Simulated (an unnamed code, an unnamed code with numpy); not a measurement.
# Band extrema and thermoelectric coefficients of Na2S, part 2 of 2

How do electrons and holes move in Na2S? Find the band edges, their curvature and the transport coefficients against doping.

unnamed code; DFT PBEsol, scalar-relativistic, plane waves, PAW; PAW set soft_1.

So far, gap on the ground-state mesh (eV): step 2 (a first look on a coarse mesh) 2.36; step 4 (bands over the whole zone) 2.36.

The database entry behind the starting cell differs from later determinations by our own check (about 0.15 % long), so it need not match the best structure at ambient conditions.

**5. Curvature at the band edges**

Central differences along 13 directions give the curvature at each extremum. Two step lengths are used, which the caption names.

File input.yaml:

```yaml
crystal:
  lattice:
    - [0.0, 3.2735, 3.2735]
    - [3.2735, 0.0, 3.2735]
    - [3.2735, 3.2735, 0.0]
  atoms:
    - { symbol: Na, position: [0.25, 0.25, 0.25] }
    - { symbol: Na, position: [0.75, 0.75, 0.75] }
    - { symbol: S, position: [0.0, 0.0, 0.0] }
kpoints:
  mp_grid: { grid: [8, 8, 8] }
hamiltonian:
  xc: pbesol
  pseudopotentials: { kind: paw, paw: { folder: soft_1 }, xc_functional: pbe }
scf:
  occupations: { method: gaussian, width: 0.01 }
  n_extra_bands: 9
output:
  eigenvalues: true
  eigenstates:
    kpoints:
      - [0.0, 0.0, 0.0]
      - [0.0, 0.00416795, 0.00416795]
      - [0.00416795, 0.0, 0.00416795]
      - [0.00416795, 0.00416795, 0.0]
      - [0.002947185, 0.002947185, 0.005894371]
      - [-0.002947185, 0.002947185, 0.0]
      - [0.002947185, 0.005894371, 0.002947185]
      - [-0.002947185, 0.0, 0.002947185]
      [... 98 more points cut here ...]
checkpoint:
  read: start.run
  write: ck
  compress: false
  write_wavefunctions: false
  write_every: 100000
```

On the command line:

```sh
$ dft run input.yaml --threads 4 --pin off --max-ram 10240MiB --backend cpu --events-out ev --progress --plain --runs-dir out
```

Numbers of over 12 decimals in the logs are rounded to 6 here.

The program printed:

```text
[...]
Crystal: 3 atoms, lattice volume = 70.156 Å³
Basis set: ecut = 420 eV, 1363 PW (Γ)
Bands: 21, of which v1, the nominal top of the filled ones, is band 12 counted from 1 (11 counted from 0)
Symmetry: 48 space group operations
[...]
k-points: 29 of 512
[...]
SCF iter   3: F=-3839.843800 eV  HF=-3839.843800 eV  |F-HF|=1.97e-10  |Δ(HF+E_count)|=  2.96e-10  Δρ=8.98e-7  dr2=2.89e-10  ethr=5.08e-12  ⟨swp⟩=1.0  Hψ=1441  notcnv=0
SCF 1 converged in 3 iterations: F = -3839.843800 eV  dr2 = 2.89e-10
[...]
SCF converged after 3 iterations
Free energy (F): -3839.843800 eV
[...]
Internal energy: -3839.843800 eV  (E = F + TS)
E sigma→0 (E₀):  -3839.843800 eV
Fermi energy:    3.052592 eV
[...]
--- Band table (eV; the first three rows and the last of 29) ---
  k-point 0: bands = [... 8 lower, -8.2482, 1.8719, 1.8719, 1.8719, 4.2333, 9.5049, 9.5049, 9.5049, ... 5 higher]
  k-point 1: bands = [... 8 lower, -8.2137, 1.4881, 1.8511, 1.8511, 4.7198, 9.2853, 9.5981, 9.5981, ... 5 higher]
  k-point 2: bands = [... 8 lower, -8.1285, 0.8490, 1.8026, 1.8026, 5.6018, 8.8183, 9.4193, 9.4193, ... 5 higher]
  k-point 28: bands = [... 8 lower, -7.9250, 0.8416, 0.8416, 1.2758, 6.5403, 9.0192, 9.0192, 9.0316, ... 5 higher]
```

It took 1.9 s on 4 threads of Arm Neoverse V1, shared host; peak memory 0.32 GiB.

This step gave:

```yaml
gap: 2.361 eV
least_direct_gap_at_the_extrema: 2.361 eV
```

Principal masses from central differences at 0.008 and 0.03 1/Å; none where several bands meet, where no mass tensor could be fitted or where the gap at the point is too small for a parabola. Band extrema:

```csv
band,point,k1,k2,k3,valleys in the zone,degeneracy,E - E_VBM (eV),direct gap there (eV),m1 (m_e),m2 (m_e),m3 (m_e),DOS mass of one valley (m_e),conductivity mass (m_e),non-parabolicity (1/eV)
conduction,Γ,0,0,0,1,1,2.361,2.361,0.279,0.279,0.279,0.279,0.279,-
valence,Γ,0,0,0,1,3,0,2.361,-,-,-,-,-,-
```

Cartesian directions of the cell. Directional masses, by row:

```csv
band,point,branch from the edge,offset from the edge (eV),m along 100 (m_e),m along 010 (m_e),m along 001 (m_e),m along 110 (m_e),m along 101 (m_e),m along 011 (m_e),m along 111 (m_e)
conduction,Γ,1,0,0.278,0.278,0.278,0.279,0.279,0.279,0.279
valence,Γ,1,0,2.7,2.7,2.7,56.8,56.8,56.8,7.42
valence,Γ,2,0,2.7,2.7,2.7,2.7,2.7,2.7,7.42
valence,Γ,3,0,0.407,0.407,0.407,0.355,0.355,0.355,0.341
```

Band alignment, in eV, zero at the valence-band maximum:

```csv
,energy (eV)
conduction Γ,2.36
valence Γ,0.00
valence Γ,0.00
valence Γ,0.00
```

The refined gap is 2.361 eV, within a few meV of the value on the ground-state mesh. The valence top is threefold here, which spin–orbit coupling would split.

**6. Boltzmann transport at constant relaxation time**

Boltzmann transport with one relaxation time: doping only moves the chemical potential, and τ drops out of the Seebeck and Hall coefficients.

This step: DFT PBEsol, scalar-relativistic, plane waves, PAW; PAW set soft_1 (unnamed code with numpy post-processing).

This step gave:

```
hole density-of-states mass at 300 K     : 11 m_e, all valleys
electron density-of-states mass at 300 K : 0.278 m_e, all valleys; rough where light
gap used                                 : 2.361 eV
```

Rigid bands, constant relaxation time; rows that the mesh does not resolve are left out; x, y and z agree. Transport, by row, the first 40 of 46 rows:

```csv
T (K),"doping (cm^-3, + holes)",mu - E_VBM (eV),S x (uV/K),sigma/tau x (1/(Ω m s)),kappa_e/tau x (W/(m K s)),S² sigma/tau x (W/(m K² s)),"R_H, B along z (cm³/C)",Lorenz number (1e-8 V²/K²),conductivity mass (m_e),minority/majority carriers,mean S with tau ~ 1/DOS (uV/K)
300,-1.00e21,3.294,-10.4,5.43e19,3.97e14,5.86e9,-0.00624,2.44,0.519,4.20e-56,-0.5
300,-3.00e20,2.848,-21.6,2.15e19,1.57e14,1.00e10,-0.0209,2.43,0.393,4.40e-48,-7.9
300,-1.00e20,2.614,-42,8.29e18,5.87e13,1.46e10,-0.0624,2.36,0.34,1.10e-43,-24.7
300,-3.00e19,2.477,-86.2,2.72e18,1.79e13,2.02e10,-0.208,2.2,0.311,7.40e-41,-52.8
300,-3.00e18,2.363,-240.1,2.88e17,1.66e12,1.66e10,-2.08,1.92,0.293,6.10e-38,-193.5
300,-1.00e18,2.33,-330.2,9.67e16,5.45e11,1.05e10,-6.25,1.88,0.291,6.60e-37,-281.2
300,-1.00e17,2.268,-526.5,9.71e15,5.41e10,2.69e9,-62.4,1.86,0.29,7.10e-35,-476.3
300,1.00e17,0.2359,988.8,1.07e15,5.56e9,1.05e9,53.5,1.73,2.63,7.20e-35,951.5
300,1.00e18,0.1763,790.4,1.07e16,5.56e10,6.70e9,5.35,1.73,2.63,7.20e-37,753.1
300,3.00e18,0.1479,695.8,3.22e16,1.67e11,1.56e10,1.78,1.73,2.63,8.00e-38,658.4
300,1.00e19,0.1167,592.1,1.07e17,5.56e11,3.76e10,0.535,1.73,2.63,7.20e-39,554.7
300,3.00e19,0.0881,497.5,3.21e17,1.67e12,7.96e10,0.178,1.73,2.63,7.90e-40,460.2
300,1.00e20,0.0563,394.3,1.07e18,5.59e12,1.66e11,0.0533,1.74,2.63,6.90e-41,356.9
300,3.00e20,0.0258,301.1,3.20e18,1.70e13,2.90e11,0.0176,1.77,2.65,7.10e-42,263.7
300,1.00e21,-0.0126,203,1.05e19,5.84e13,4.33e11,0.00512,1.85,2.68,4.80e-43,165.3
600,-1.00e21,3.289,-22.1,5.40e19,7.83e14,2.63e10,-0.00625,2.41,0.521,5.90e-28,-1.6
600,-3.00e20,2.842,-43.2,2.13e19,3.00e14,3.97e10,-0.0209,2.35,0.396,1.10e-23,-17.9
600,-1.00e20,2.604,-81.9,8.15e18,1.08e14,5.46e10,-0.0626,2.2,0.346,3.40e-21,-49.7
600,-3.00e19,2.457,-150.7,2.63e18,3.17e13,5.97e10,-0.208,2.01,0.321,1.90e-19,-107.1
600,-1.00e19,2.372,-231.7,9.02e17,1.03e13,4.84e10,-0.626,1.91,0.313,3.00e-18,-182.3
600,-3.00e18,2.299,-330,2.74e17,3.07e12,2.98e10,-2.09,1.87,0.309,4.10e-17,-278.2
600,-1.00e18,2.239,-423,9.15e16,1.02e12,1.64e10,-6.26,1.85,0.308,4.00e-16,-370.4
600,-1.00e17,2.118,-620.7,9.16e15,1.02e11,3.53e9,-62.6,1.85,0.307,4.10e-14,-567.7
600,1.00e17,0.5242,1068,9.73e14,8.53e9,1.11e9,50.2,1.46,2.9,4.10e-14,1033
600,1.00e18,0.4051,870,9.73e15,8.53e10,7.36e9,5.02,1.46,2.9,4.10e-16,835
600,3.00e18,0.3483,775.3,2.92e16,2.56e11,1.75e10,1.67,1.46,2.9,4.50e-17,740.4
600,1.00e19,0.286,671.6,9.73e16,8.53e11,4.39e10,0.502,1.46,2.9,4.10e-18,636.6
600,3.00e19,0.229,576.9,2.92e17,2.56e12,9.71e10,0.167,1.46,2.9,4.50e-19,542
600,1.00e20,0.1663,473.4,9.72e17,8.53e12,2.18e11,0.0502,1.46,2.9,4.00e-20,438.6
600,3.00e20,0.108,379.2,2.91e18,2.56e13,4.18e11,0.0167,1.47,2.91,4.30e-21,344.8
600,1.00e21,0.0406,277.1,9.59e18,8.54e13,7.36e11,0.00497,1.48,2.94,3.50e-22,244.1
900,-3.00e20,2.832,-64.3,2.10e19,4.26e14,8.68e10,-0.0209,2.26,0.403,2.10e-15,-28.7
900,-1.00e20,2.587,-116.3,7.94e18,1.48e14,1.07e11,-0.0628,2.08,0.355,1.50e-13,-74.2
900,-3.00e19,2.423,-197.3,2.53e18,4.40e13,9.86e10,-0.209,1.93,0.334,4.10e-12,-148
900,-1.00e19,2.315,-283.9,8.63e17,1.45e13,6.96e10,-0.628,1.87,0.327,4.90e-11,-231.3
900,-3.00e18,2.213,-384.7,2.61e17,4.33e12,3.86e10,-2.09,1.84,0.324,6.10e-10,-330.6
900,-1.00e18,2.126,-478.4,8.72e16,1.44e12,2.00e10,-6.28,1.84,0.323,5.60e-9,-424
900,-1.00e17,1.946,-676.4,8.73e15,1.44e11,3.99e9,-62.8,1.83,0.323,5.70e-7,-621.8
900,1.00e17,0.8312,1105,8.82e14,9.64e9,1.08e9,51.6,1.21,3.2,5.70e-7,-
900,1.00e18,0.6526,906.3,8.82e15,9.60e10,7.24e9,5.16,1.21,3.2,5.70e-9,886.2
```

Mean of the diagonal. Table of Seebeck coefficient by p-type doping:

```csv
p-type doping (cm^-3),300 K (μV/K),600 K (μV/K),900 K (μV/K)
1.0e17,989,1068,1105
1.0e18,790,870,906
3.0e18,696,775,812
1.0e19,592,672,708
3.0e19,498,577,613
1.0e20,394,473,510
3.0e20,301,379,415
1.0e21,203,277,312
```

Table of density of states by energy, zero at the valence-band maximum; read off at these points:

energy (eV), density of states (states/eV/cell) and a bar:
```
    -1.50       1.67 ######
    -1.40       3.99 ################
    -1.34       6.99 ###########################
    -1.30       6.65 ##########################
    -1.20       3.02 ############
    -1.10       1.27 #####
    -1.00       1.68 #######
    -0.90       1.98 ########
    -0.80       2.17 ########
    -0.70       2.47 ##########
    -0.60       2.70 ##########
    -0.50       4.44 #################
    -0.40       6.04 #######################
    -0.30       6.55 #########################
    -0.20       7.14 ############################
    -0.14       7.73 ##############################
    -0.10       5.06 ####################
     0.00       0.59 ##
     0.10       0.00 
     0.20       0.00 
     0.30       0.00 
     0.40       0.00 
     0.50       0.00 
     0.60       0.00 
     0.70       0.00 
     0.80       0.00 
     0.90       0.00 
     1.00       0.00 
     1.10       0.00 
     1.20       0.00 
     1.30       0.00 
     1.40       0.00 
     1.50       0.00 
     1.60       0.00 
     1.70       0.00 
     1.80       0.00 
     1.90       0.00 
     2.00       0.00 
     2.10       0.00 
     2.20       0.00 
     2.30       0.00 
     2.40       0.01 
     2.50       0.03 
     2.60       0.02 
     2.70       0.06 
     2.80       0.08 
     2.90       0.08 
     3.00       0.06 
     3.10       0.14 #
     3.20       0.16 #
     3.30       0.12 
     3.40       0.13 #
     3.50       0.20 #
     3.60       0.27 #
     3.70       0.34 #
     3.80       0.52 ##
```

Settings: bands on 12×12×12 points, 491 star functions (5 a point), sums on 77×77×77; no shift of the gap.

The thermal density-of-states mass of electrons, 0.28 mₑ, agrees with 0.28 mₑ from the curvature and the valley count.

**7. What came out**

```json
{"gap": "2.361 eV, direct", "valence-band maximum": "Γ", "conduction-band minimum": "Γ", "electron masses (mₑ)": "0.279, 0.279, 0.279", "hole masses along [100], from the top branch down (mₑ)": "2.7, 2.7, 0.407", "hole masses along [111], from the top branch down (mₑ)": "7.42, 7.42, 0.341", "Seebeck coefficient at 300 K, p-type 1e19 cm⁻³ (x, y, z)": "592, 592, 592 µV/K"}
```

Na2S has a direct gap of 2.36 eV at this level, from Γ to Γ, with conductivity masses of 0.28 mₑ (from the curvature) for electrons and 2.6 mₑ (thermal average) for holes. The conduction valley is nearly isotropic. The valence top is 3-fold degenerate, so holes have several branches whose masses depend on direction. At 1e20 cm⁻³ and 300 K the power factor over τ is larger for holes, by a factor of 11; equal relaxation times are assumed, which favours heavy bands. Between 1e17 and 1e18 cm⁻³ the Seebeck coefficient of holes falls by 198 µV/K, the (k/e) ln 10 = 198 µV/K a decade of a non-degenerate gas. Semilocal functionals usually give gaps that are too small, and light masses that are too light along with them. Without spin–orbit coupling the valence top is threefold; the coupling would split off one band and change the heavy-hole masses. The PAW files were made for PBE, whichever functional acts on the valence electrons.

[Launcher and loader lines and one remark on files are left out of these logs.]

[Logs are printed without paths, hosts, clocks, repeated set-up lines and the standing remarks that a program may print on its own settings, such as how far it seeks lower states.]

[Hosts, paths, dates, database ids (printed as entryN), source tags and the programs' standing remarks are cut or masked in the printed files.]
